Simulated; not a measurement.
## H_O (+2) in a 54-atom cell of SrO (Fm-3m)

Aim: the structure, spin and electronic states of H_O in SrO (Fm-3m) with charge +2. The model is a cell of 54 host atoms with 1 O taken out and 1 H put in.

Program: an electronic-structure code. Level of theory: plane-wave PAW DFT, r2SCAN; relaxation and single points of a defect supercell at fixed charge in a uniform background. Results are calculated unless marked as measured.

### Step 1. The structure

The cell holds 54 atoms: 27 Sr, 26 O and 1 H. Its edges and angles: a = 10.947 Å, b = 10.947 Å, c = 10.947 Å, α = 60.0°, β = 60.0°, γ = 60.0°. It derives from SrO (space group Fm-3m). Nearest the centre at fractional (0.667, 0.667, 0.333): H52 at 0.00 Å, Sr27 at 2.58 Å, Sr33 at 2.58 Å, Sr31 at 2.58 Å, Sr43 at 2.58 Å, Sr45 at 2.58 Å, Sr49 at 2.58 Å, O46 at 3.65 Å. The cell carries charge +2.

Coordinates:

```xyz
54
Lattice="0.0000 7.7404 7.7404 7.7404 0.0000 7.7404 7.7404 7.7404 0.0000" Properties=species:S:1:pos:R:3 pbc="T T T"
Sr    2.5801    2.5801    2.5801
O     0.0000    0.0000    0.0000
Sr    5.1603    5.1603    2.5801
O     2.5801    2.5801    0.0000
Sr    7.7404    7.7404    2.5801
O     5.1603    5.1603    0.0000
Sr    5.1603    2.5801    5.1603
O     2.5801    0.0000    2.5801
Sr    7.7404    5.1603    5.1603
O     5.1603    2.5801    2.5801
Sr   10.3205    7.7404    5.1603
O     7.7404    5.1603    2.5801
Sr    7.7404    2.5801    7.7404
O     5.1603    0.0000    5.1603
Sr   10.3205    5.1603    7.7404
O     7.7404    2.5801    5.1603
Sr   12.9007    7.7404    7.7404
O    10.3205    5.1603    5.1603
Sr    2.5801    5.1603    5.1603
O     0.0000    2.5801    2.5801
Sr    5.1603    7.7404    5.1603
O     2.5801    5.1603    2.5801
Sr    7.7404   10.3205    5.1603
O     5.1603    7.7404    2.5801
Sr    5.1603    5.1603    7.7404
O     2.5801    2.5801    5.1603
Sr    7.7404    7.7404    7.7404
O     5.1603    5.1603    5.1603
Sr   10.3205   10.3205    7.7404
O     7.7404    7.7404    5.1603
Sr    7.7404    5.1603   10.3205
O     5.1603    2.5801    7.7404
Sr   10.3205    7.7404   10.3205
O     7.7404    5.1603    7.7404
Sr   12.9007   10.3205   10.3205
O    10.3205    7.7404    7.7404
Sr    2.5801    7.7404    7.7404
O     0.0000    5.1603    5.1603
Sr    5.1603   10.3205    7.7404
O     2.5801    7.7404    5.1603
Sr    7.7404   12.9007    7.7404
O     5.1603   10.3205    5.1603
Sr    5.1603    7.7404   10.3205
O     2.5801    5.1603    7.7404
Sr    7.7404   10.3205   10.3205
O     5.1603    7.7404    7.7404
Sr   10.3205   12.9007   10.3205
O     7.7404   10.3205    7.7404
Sr    7.7404    7.7404   12.9007
O     5.1603    5.1603   10.3205
Sr   10.3205   10.3205   12.9007
H     7.7404    7.7404   10.3205
Sr   12.9007   12.9007   12.9007
O    10.3205   10.3205   10.3205
```

Known beforehand: the electronic dielectric constant, 3.86, and the static one, 21.43, computed on the host (DFPT, PBEsol, on the r2SCAN cell), and a cell off the functional's own equilibrium shifts the ionic part.

The cell's shortest repeat is 10.9 Å.

Spin is on, and the cell's moment is fixed at 1 μB.

### Step 2. Geometry, r2SCAN

Each atom starts 0.05 Å or so off its site in a random direction: a symmetric start keeps its symmetry, and would miss off-centre moves and Jahn–Teller distortions. Forces are taken at one point at (¼, ¼, ¼). The cell holds 2 electrons fewer than the neutral one, with a uniform background that keeps it neutral on the whole. The electron count is odd, so at least one spin is unpaired; this run locks the moment at 1 μB.

Contents of qp2_M1.relax/input.yaml:

```yaml
crystal:
  lattice:
    - [0.0, 2.58013597, 2.58013597]
    - [2.58013597, 0.0, 2.58013597]
    - [2.58013597, 2.58013597, 0.0]
  atoms:
    - { symbol: Sr, position: [0.5, 0.5, 0.5] }
    - { symbol: O, position: [0.0, 0.0, 0.0] }
  supercell: [3, 3, 3]
  defects: [{ substitution: { at: 51, symbol: H } }]
total_charge: 2
basis:
  ecutwfc: 500
  xc_grid: 2
hamiltonian:
  xc: r2scan
  pseudopotentials: { kind: paw, paw: { folder: soft_1 } }
kpoints:
  mp_grid: { grid: [1, 1, 1], shift: [0.25, 0.25, 0.25] }
magnetization:
  spin_polarized: true
  initial_magnetization: 1
  spin_locking: { lock_magnetization: hard }
scf:
  occupations: { method: fixed }
  max_iter: 60
output:
  forces: true
  charged_corrections: { epsilon: 3.86, static_epsilon: 21.43 }
relax:
  f_tol: 0.02
  max_steps: 80
  random_displacement: { amplitude: 0.05, seed: 9741 }
checkpoint:
  write: "../qp2_M1.relax.run"
  compress: false
  write_wavefunctions: true
  write_every: 100000
```

Launch:

```console
$ dft run input.yaml --threads 4 --pin off --max-ram 15073MiB --backend cpu --events-out ev --progress --plain --runs-dir out
```

Numbers of over 12 decimals in the logs are rounded to 6 here.

Output:

```text
[... repeated set-up lines and file paths are left out, and long positions are rounded to six places ...]
Warning: This run holds its total moment fixed (magnetization.spin_locking.lock_magnetization: hard) and mixes its density by anderson or broyden (scf.mixing.algorithm, typed or taken by auto). [...]
Engine: dft, aarch64-unknown-linux-gnu
Pseudopotentials: kind: paw
Pseudopotential: Sr, paw, valence charge 10, recommended cutoff 500 eV (meta_gga), soft_1/Sr.paw
Pseudopotential: O, paw, valence charge 6, recommended cutoff 500 eV (meta_gga), soft_1/O.paw
Pseudopotential: H, paw, valence charge 1, recommended cutoff 500 eV (meta_gga), soft_1/H.paw
Functional definition: r2SCAN
  parameter k0 = 0.174
  parameter k1 = 0.065
  parameter a1 = 4.9479
  exchange = r2scan_x(k0 = k0, k1 = k1, a1 = a1)
  correlation = r2scan_c
Crystal: 54 atoms, lattice volume = 927.516 Å³
Basis set: ecut = 500 eV, 23505 PW (Γ), exchange–correlation on 160×160×160 points (8 copies of the dense FFT grid, shifted against one another)
Bands: 267, of which v1, the nominal top of the filled ones, is band 213 counted from 1 (212 counted from 0)
Symmetry: 1 space group operations
k-points: 1
Non-local potential: Sr, projectors of the file, l = 0: 3, l = 1: 2, l = 2: 2
Non-local potential: O, projectors of the file, l = 0: 2, l = 1: 2, l = 2: 1
Non-local potential: H, projectors of the file, l = 0: 2, l = 1: 1
PAW form: soft (Blöchl's): semilocal exchange-correlation on the pseudo side does not see the compensation charge
PAW frozen core: Sr, regenerated for the run's functional (the file was generated under x = pbe(κ = 0.804, μ = 0.219515), c = pbe(β = 0.066725))
PAW frozen core: O, regenerated for the run's functional (the file was generated under x = pbe(κ = 0.804, μ = 0.219515), c = pbe(β = 0.066725))
PAW one-centre angular grid: Sr, 302 points (default); XC on 160 Gauss nodes
PAW one-centre angular grid: O, 302 points (default); XC on 160 Gauss nodes
PAW one-centre angular grid: H, 302 points (default); XC on 160 Gauss nodes
Initial density: superposition of atomic densities (chi_scale 0.1, normalization cell, long waves kept (reshape's long-wave potential 0.28 eV rms))
Starting moments: Σ|m| = 1 μB on 54 of 54 sites
Initial wavefunctions: pseudopotential atomic-orbital guess
Functional: x = r2scan, c = r2scan; τ floored in thin density (d = 2e-4 eV/Å³)
SCF iter   1: F=—  HF=-110894.379210 eV  |F-HF|=—  |Δ(HF+E_count)|=         —  Δρ=3.74e-2 (↑3.53e-2 ↓3.74e-2)  dr2=4.22e1  dr2_τ=4.72e-1  dr2_m=6.05e-2  M=1.000 μB ∫|m|=1.069 μB  β_m=1.20  ethr=3.10e-3  ⟨swp⟩=12.0  Hψ=3092  notcnv=0  defer=106
preconditioner: auto → Resta (q_TF=auto, 2.396 Å⁻¹)  ε∞=3.1  [insulator: Δε(μ)=0.011 eV  Ē_g=16.109 eV  n_scr=180 (ndim 8)  ℏωp=23.5 eV  f_vac=0.000  ε∞_Penn≈3.1]
spin=Collinear: Resta preconditioning applied to the charge; magnetization (m = ρ↑ − ρ↓) channel mixes plain (no charge-response kernel on spin).
SCF iter   2: F=—  HF=-110891.629947 eV  |F-HF|=—  |Δ(HF+E_count)|=    2.75e0  Δρ=1.65e-2 (↑1.64e-2 ↓1.65e-2)  dr2=1.11e1  dr2_τ=1.62e-1  dr2_m=2.41e-3  M=1.000 μB ∫|m|=1.249 μB  β_m=1.20  ethr=3.10e-3  ⟨swp⟩=4.5  Hψ=930  notcnv=0  defer=103  κ⁻¹=1.0e0(r=1)
SCF iter   3: F=—  HF=-110891.808740 eV  |F-HF|=—  |Δ(HF+E_count)|=   1.79e-1  Δρ=1.06e-2 (↑1.05e-2 ↓1.06e-2)  dr2=5.02e0  dr2_τ=3.62e-2  dr2_m=1.85e-3  M=1.000 μB ∫|m|=1.276 μB  β_m=1.20  ethr=2.60e-3  ⟨swp⟩=4.0  Hψ=588  notcnv=0  defer=102  κ⁻¹=4.5e-2(r=2)
SCF iter   4: F=—  HF=-110892.939972 eV  |F-HF|=—  |Δ(HF+E_count)|=    1.13e0  Δρ=4.18e-3 (↑3.60e-3 ↓4.18e-3)  dr2=5.53e-1  dr2_τ=6.22e-3  dr2_m=1.19e-2  M=1.000 μB ∫|m|=1.266 μB  β_m=1.20  ethr=1.18e-3  ⟨swp⟩=5.5  Hψ=1103  notcnv=0  defer=102  κ⁻¹=9.8e-3(r=3)
SCF iter   5: F=—  HF=-110893.010610 eV  |F-HF|=—  |Δ(HF+E_count)|=   7.06e-2  Δρ=2.51e-3 (↑2.34e-3 ↓2.51e-3)  dr2=1.48e-1  dr2_τ=2.87e-3  dr2_m=4.03e-3  M=1.000 μB ∫|m|=1.265 μB  β_m=1.20  ethr=1.30e-4  ⟨swp⟩=4.0  Hψ=762  notcnv=0  defer=102  κ⁻¹=7.1e-3(r=4)
SCF iter   6: F=—  HF=-110893.037700 eV  |F-HF|=—  |Δ(HF+E_count)|=   2.71e-2  Δρ=2.26e-3 (↑1.61e-3 ↓2.26e-3)  dr2=9.50e-2  dr2_τ=1.76e-3  dr2_m=5.96e-3  M=1.000 μB ∫|m|=1.267 μB  β_m=1.20  ethr=3.47e-5  ⟨swp⟩=4.0  Hψ=450  notcnv=0  defer=105  κ⁻¹=3.1e-3(r=5)
SCF iter   7: F=—  HF=-110893.044482 eV  |F-HF|=—  |Δ(HF+E_count)|=   6.78e-3  Δρ=1.27e-3 (↑1.25e-3 ↓1.27e-3)  dr2=3.62e-2  dr2_τ=7.02e-4  dr2_m=4.33e-4  M=1.000 μB ∫|m|=1.256 μB  β_m=1.20  ethr=2.23e-5  ⟨swp⟩=2.0  Hψ=512  notcnv=0  defer=105  κ⁻¹=7.4e-4(r=6)
SCF iter   8: F=—  HF=-110893.057859 eV  |F-HF|=—  |Δ(HF+E_count)|=   1.34e-2  Δρ=1.06e-3 (↑2.99e-4 ↓1.06e-3)  dr2=1.60e-2  dr2_τ=3.06e-4  dr2_m=2.19e-3  M=1.000 μB ∫|m|=1.257 μB  β_m=1.20  ethr=8.52e-6  ⟨swp⟩=6.0  Hψ=942  notcnv=0  defer=105  κ⁻¹=9.7e-5(r=7)
SCF iter   9: F=—  HF=-110893.058005 eV  |F-HF|=—  |Δ(HF+E_count)|=   1.45e-4  Δρ=4.73e-4 (↑1.93e-4 ↓4.73e-4)  dr2=3.31e-3  dr2_τ=6.73e-5  dr2_m=4.12e-4  M=1.000 μB ∫|m|=1.257 μB  β_m=1.20  ethr=3.77e-6  ⟨swp⟩=2.0  Hψ=540  notcnv=0  defer=105  κ⁻¹=6.1e-5(r=8)
SCF iter  10: F=—  HF=-110893.059934 eV  |F-HF|=—  |Δ(HF+E_count)|=   1.93e-3  Δρ=2.46e-4 (↑1.42e-4 ↓2.46e-4)  dr2=9.18e-4  dr2_τ=2.20e-5  dr2_m=9.32e-5  M=1.000 μB ∫|m|=1.256 μB  β_m=1.20  ethr=7.79e-7  ⟨swp⟩=2.0  Hψ=518  notcnv=0  defer=105  κ⁻¹=1.7e-4(r=8)
SCF iter  11: F=—  HF=-110893.060053 eV  |F-HF|=—  |Δ(HF+E_count)|=   1.19e-4  Δρ=1.70e-4 (↑9.77e-5 ↓1.70e-4)  dr2=4.41e-4  dr2_τ=9.14e-6  dr2_m=3.87e-5  M=1.000 μB ∫|m|=1.255 μB  β_m=1.20  ethr=2.16e-7  ⟨swp⟩=1.5  Hψ=564  notcnv=0  defer=105  κ⁻¹=2.2e-5(r=8)
SCF iter  12: F=—  HF=-110893.060160 eV  |F-HF|=—  |Δ(HF+E_count)|=   1.07e-4  Δρ=9.36e-5 (↑4.93e-5 ↓9.36e-5)  dr2=1.09e-4  dr2_τ=2.65e-6  dr2_m=1.36e-5  M=1.000 μB ∫|m|=1.256 μB  β_m=1.20  ethr=1.04e-7  ⟨swp⟩=2.5  Hψ=676  notcnv=0  defer=105  κ⁻¹=9.3e-5(r=8)
SCF iter  13: F=—  HF=-110893.060187 eV  |F-HF|=—  |Δ(HF+E_count)|=   2.76e-5  Δρ=4.18e-5 (↑2.84e-5 ↓4.18e-5)  dr2=2.43e-5  dr2_τ=3.57e-7  dr2_m=1.05e-6  M=1.000 μB ∫|m|=1.256 μB  β_m=1.20  ethr=2.57e-8  ⟨swp⟩=2.0  Hψ=663  notcnv=0  defer=105  κ⁻¹=4.5e-5(r=8)
SCF iter  14: F=—  HF=-110893.060192 eV  |F-HF|=—  |Δ(HF+E_count)|=   5.14e-6  Δρ=3.22e-5 (↑2.14e-5 ↓3.22e-5)  dr2=1.41e-5  dr2_τ=1.77e-7  dr2_m=6.26e-7  M=1.000 μB ∫|m|=1.256 μB  β_m=1.20  ethr=2.35e-9  ⟨swp⟩=4.0  Hψ=1546  notcnv=0  κ⁻¹=2.6e-5(r=8)
SCF iter  15: F=—  HF=-110893.060196 eV  |F-HF|=—  |Δ(HF+E_count)|=   4.06e-6  Δρ=1.88e-5 (↑1.20e-5 ↓1.88e-5)  dr2=4.97e-6  dr2_τ=4.86e-8  dr2_m=2.50e-7  M=1.000 μB ∫|m|=1.255 μB  β_m=1.20  ethr=2.35e-9  ⟨swp⟩=4.0  Hψ=1547  notcnv=0  κ⁻¹=1.3e-5(r=8)
[...]
SCF iter  12: F=—  HF=-110893.618363 eV  |F-HF|=—  |Δ(HF+E_count)|=   1.18e-7  Δρ=9.45e-6 (↑5.40e-6 ↓9.45e-6)  dr2=9.25e-7  dr2_τ=4.91e-9  dr2_m=4.41e-8  M=1.000 μB ∫|m|=1.256 μB  β_m=1.20  ethr=2.51e-10  ⟨swp⟩=2.0  Hψ=639  notcnv=0  defer=99  κ⁻¹=1.2e-5(r=8)
SCF iter  13: F=—  HF=-110893.618364 eV  |F-HF|=—  |Δ(HF+E_count)|=   3.77e-7  Δρ=6.81e-6 (↑4.43e-6 ↓6.81e-6)  dr2=5.16e-7  dr2_τ=3.14e-9  dr2_m=1.56e-8  M=1.000 μB ∫|m|=1.256 μB  β_m=1.20  ethr=2.18e-10  ⟨swp⟩=2.5  Hψ=851  notcnv=0  defer=99  κ⁻¹=3.5e-6(r=8)
SCF iter  14: F=—  HF=-110893.618364 eV  |F-HF|=—  |Δ(HF+E_count)|=   1.87e-7  Δρ=4.78e-6 (↑3.11e-6 ↓4.78e-6)  dr2=2.61e-7  dr2_τ=3.25e-9  dr2_m=1.39e-8  M=1.000 μB ∫|m|=1.256 μB  β_m=1.20  ethr=1.21e-10  ⟨swp⟩=3.0  Hψ=955  notcnv=0  defer=99  κ⁻¹=2.8e-5(r=8)
SCF iter  15: F=—  HF=-110893.618364 eV  |F-HF|=—  |Δ(HF+E_count)|=   1.17e-7  Δρ=2.47e-6 (↑1.66e-6 ↓2.47e-6)  dr2=7.89e-8  dr2_τ=1.08e-9  dr2_m=3.48e-9  M=1.000 μB ∫|m|=1.256 μB  β_m=1.20  ethr=2.35e-11  ⟨swp⟩=3.0  Hψ=1986  notcnv=0  κ⁻¹=4.9e-4(r=8)
SCF iter  16: F=—  HF=-110893.618364 eV  |F-HF|=—  |Δ(HF+E_count)|=   4.94e-8  Δρ=9.39e-7 (↑5.71e-7 ↓9.39e-7)  dr2=1.23e-8  dr2_τ=2.98e-10  dr2_m=1.36e-9  M=1.000 μB ∫|m|=1.256 μB  β_m=1.20  ethr=1.86e-11  ⟨swp⟩=5.0  Hψ=1625  notcnv=0  κ⁻¹=3.7e-4(r=8)
SCF iter  17: F=-110893.618364 eV  HF=-110893.618364 eV  |F-HF|=1.46e-9  |Δ(HF+E_count)|=   3.87e-9  Δρ=4.99e-7 (↑4.20e-7 ↓4.99e-7)  dr2=4.46e-9  dr2_τ=1.03e-10  dr2_m=1.68e-10  M=1.000 μB ∫|m|=1.256 μB  ethr=2.89e-12  ⟨swp⟩=3.0  Hψ=1100  notcnv=0
SCF 4 converged in 17 iterations: F = -110893.618364 eV  dr2 = 4.46e-9
relax step   4: F+E_penalty+E_count = -110893.61836388 eV  Δ(F+E_penalty+E_count) = -4.776e-3 eV  max|allowed force component| = 1.068e-2 eV/Å  Δτ_max = 0.0125 Å  (17 SCF iters, accepted)
NSCF: frozen V_eff on 1 k-points
the band table was solved once a step of the walk had ended and its energy, with any forces and stress, was formed, with the checks that follow a solve (2895 applications of the Hamiltonian). They found nothing against the state; [...]
iter 1 solved again at ethr=1.05e-12 eV; its pass at ethr=3.10e-3 eV (dr2=4.48e-9 eV) is discarded
SCF iter   1: F=—  HF=-110893.618364 eV  |F-HF|=—  |Δ(HF+E_count)|=         —  Δρ=4.99e-7 (↑4.19e-7 ↓4.99e-7)  dr2=4.41e-9  dr2_τ=1.03e-10  dr2_m=1.69e-10  M=1.000 μB ∫|m|=1.256 μB  β_m=1.20  ethr=1.05e-12  ⟨swp⟩=2.0  Hψ=1908  notcnv=0
SCF iter   2: F=-110893.618364 eV  HF=-110893.618364 eV  |F-HF|=1.11e-9  |Δ(HF+E_count)|=   1.02e-9  Δρ=4.32e-7 (↑3.18e-7 ↓4.32e-7)  dr2=2.92e-9  dr2_τ=5.34e-11  dr2_m=1.10e-10  M=1.000 μB ∫|m|=1.256 μB  ethr=1.04e-12  ⟨swp⟩=2.0  Hψ=910  notcnv=0
SCF 5 converged in 2 iterations: F = -110893.618364 eV  dr2 = 2.92e-9
NSCF: frozen V_eff on 1 k-points
the band table was solved once a step of the walk had ended and its energy, with any forces and stress, was formed, with the checks that follow a solve (1906 applications of the Hamiltonian). They found nothing against the state; [...]
SCF converged after 2 iterations
Stability not checked: this state was not tested for a lower state beside it, because the mixer in use, unlike msr1, does not test its closes by its own steps (another_mixer; see scf.mixing.algorithm and scf.lower_state_search)
Magnetization: 1.0000 μB (213.0000 up, 212.0000 down)
Absolute magnetization: 1.2540 μB (∫|ρ↑−ρ↓|, with the PAW one-centre terms)
Spin contamination: 0.0023 ħ² per cell (⟨S²⟩ above its minimum at these occupations)
Per-site moments (μB) at R_I (Å): [(-0.000790872, 1.062503), (0.00615544, 1.019758), (-0.000792105, 1.062555), [... 51 left out ...]
Free energy (F): -110893.618364 eV
Harris-Foulkes:  -110893.618364 eV  (|F-HF|=1.11e-9)
Internal energy: -110893.618364 eV  (E = F + TS)
E sigma→0 (E₀):  -110893.618364 eV
Fermi energy:    7.376234 (↑ 7.333251, ↓ 7.376234) eV
--- Per-component energies (eV) ---
  E_band       = -1959.123842
  E_kinetic    = 10764.055713
  E_local      = -24018.037061  (includes V_loc(G=0)·N_el)
  E_nonlocal   = 7618.487626
  E_hartree    = 6458.012840
  E_xc         = -6345.500235
  E_vxc        = -7327.891107  (∫ρ·V_xc dr)
  E_paw        = -77494.177980  (= ΣΔE_a)
  E_vpaw       = -2331.403105  (= ΣTr[D̂ρ^β])
  E_aug_tail   = 0.007121  (compensation charges beyond the density's cutoff)
  E_vtau       = 419.631193  (kinetic-family band-sum trace: ∫τ·v_τ [+ j·A + Jᵃ·Aᵃ] dr)
  E_ewald      = -27871.692941
  E_core_change = -4.773447  (= ΣΔE_core)
  E_smearing   = -0.000000  (= −TS)
  E_closure    = 0.000000  (closes the sum)
  E_deformation_potential = 37.017032  (in the stress; not in F)
  Σ components = -110893.618364   (vs F -110893.618364, Δ=0.00e0)
--- Forces (eV/Å), atoms counted from 1 ---
  atom   1  Sr    -0.00440056     0.00005423     0.00550376
  atom   2  O      0.00295648     0.00233906    -0.00489944
  [... 24 atoms left out ...]
  atom  27  Sr     0.00272668    -0.00035507    -0.00432767
  [... 3 atoms left out ...]
  atom  31  Sr    -0.00092579    -0.00075369     0.00454385
  [... 1 atom left out ...]
  atom  33  Sr     0.00133462    -0.00061443    -0.00027374
  [... 2 atoms left out ...]
  atom  36  O     -0.00448986    -0.00183221    -0.00202353
  [... 6 atoms left out ...]
  atom  43  Sr     0.00380070    -0.00218948     0.00095999
  [... 1 atom left out ...]
  atom  45  Sr     0.00041403     0.00275153    -0.00370046
  [... 2 atoms left out ...]
  atom  48  O     -0.00582083     0.00081776     0.00040380
  atom  49  Sr     0.00076938    -0.00163731     0.00879752
  [... 2 atoms left out ...]
  atom  52  H     -0.00075940    -0.00068211    -0.00091364
  [... 1 atom left out ...]
  atom  54  O     -0.00398912    -0.00010423    -0.00073327
  max |Σ_I F_I| component: 4.27e-3 eV/Å
--- Charged-cell corrections in eV (Makov–Payne, q = +2.000 e, ε = 21.430) ---
  F (periodic)     = -110893.618364  (uncorrected; the corrections below are reported, never added to it)
  E_corr1          = +0.398008  (monopole, q²α_M/2εL)
  F Makov-Payne    = -110893.220356  (F + E_corr1; no measured alignment; for a localised charge, not one spread in a band: unchecked)
  no potential alignment in this run, which stands beside a crystal: run the host's input off dft write-host-input, and read the two finished runs by dft place-levels (neither reads a slab, a wire or a sheet, whose cell leaves a vacuum)
--- Band table (eV) ---
  k-point 0 ↑: bands = ["-25.9374", "-25.9085", "-25.8961", "-25.8874", [... 259 left out ...] "15.4947", "15.5126", "15.5145", "15.5808"]
  k-point 0 ↓: bands = ["-25.9384", "-25.9098", "-25.8971", "-25.8882", [... 259 left out ...] "15.5056", "15.5202", "15.5209", "15.5918"]
--- Relaxed structure (4 steps of the walk, 3 accepted, 0 SCFs on fresh bases) ---
  F+E_penalty+E_count = -110893.61836388 eV   max|allowed force component| = 1.068e-2 eV/Å
  atoms:
    - { symbol: Sr, position: [0.166670, 0.166617, 0.167078] }
    - { symbol: O, position: [-0.000369, -0.000465, 0.000793] }
    [... 24 atoms left out ...]
    - { symbol: Sr, position: [0.493605, 0.493522, 0.506839] }
    [... 3 atoms left out ...]
    - { symbol: Sr, position: [0.493536, 0.839836, 0.160492] }
    [... 1 atom left out ...]
    - { symbol: Sr, position: [0.493599, 0.839909, 0.507023] }
    [... 2 atoms left out ...]
    - { symbol: O, position: [0.335729, 0.666849, 0.664889] }
    [... 6 atoms left out ...]
    - { symbol: Sr, position: [0.839891, 0.493490, 0.160454] }
    [... 1 atom left out ...]
    - { symbol: Sr, position: [0.839891, 0.493695, 0.506974] }
    [... 2 atoms left out ...]
    - { symbol: O, position: [0.666658, 0.335917, 0.664792] }
    - { symbol: Sr, position: [0.839830, 0.839955, 0.160614] }
    [... 2 atoms left out ...]
    - { symbol: H, position: [0.666784, 0.666745, 0.333772] }
    [... 1 atom left out ...]
    - { symbol: O, position: [0.666562, 0.666854, 0.665002] }
```

It took 6.1 min on 4 threads of Arm Neoverse V2, shared host; peak memory 3.8 GiB; 24 min of CPU time.

Step by step:

```
step  energy less that of the first step (eV)  largest force component (eV/Å)
   1                                   0.0000                          0.9287
   2                                   0.1370                          1.5345
   3                                  -0.5534                          0.0616
   4                                  -0.5582                          0.0107
```

Relaxation step 2 was tried and not accepted.

The atoms that moved most (Å, from the sites as typed, ahead of the random displacement, the mean shift of all atoms taken out):

```
atom      dx      dy      dz  length
Sr43  -0.102  -0.001  -0.001   0.102
Sr31  -0.001  -0.101  -0.001   0.101
Sr33   0.101   0.001   0.000   0.101
Sr45   0.001   0.101   0.001   0.101
Sr27  -0.001   0.000  -0.101   0.101
Sr49   0.000   0.000   0.100   0.100
 O48   0.002  -0.018   0.019   0.026
 O34   0.000   0.018   0.019   0.026
```

The largest force component ends at 0.0107 eV/Å, within the tolerance of 0.02 eV/Å. The energy fell by 0.56 eV, counted from the randomly displaced start.

Neighbours of H52 at the end:

```
atom  distance (Å)
Sr49         2.680
Sr45         2.681
Sr27         2.681
Sr33         2.681
Sr31         2.682
Sr43         2.683
 O48         3.622
 O16         3.623
 O38         3.623
 O10         3.623
 O14         3.624
 O34         3.624
 O22         3.624
 O36         3.624
 O40         3.624
 O46         3.625
```

(Part 1 of 2 ends here.)

[Logs are printed without paths, hosts, clocks, repeated set-up lines and the standing remarks that a program may print on its own settings, such as how far it seeks lower states.]

[Hosts, paths, dates, database ids (printed as entryN), source tags and the programs' standing remarks are cut or masked in the printed files.]

[A defect's name tells the site on which it was built; relaxed atoms can leave that site.]

[For some hosts the program warned that the k-mesh of the response run may be too coarse for force constants and the static dielectric constant; such warnings are not shown here.]
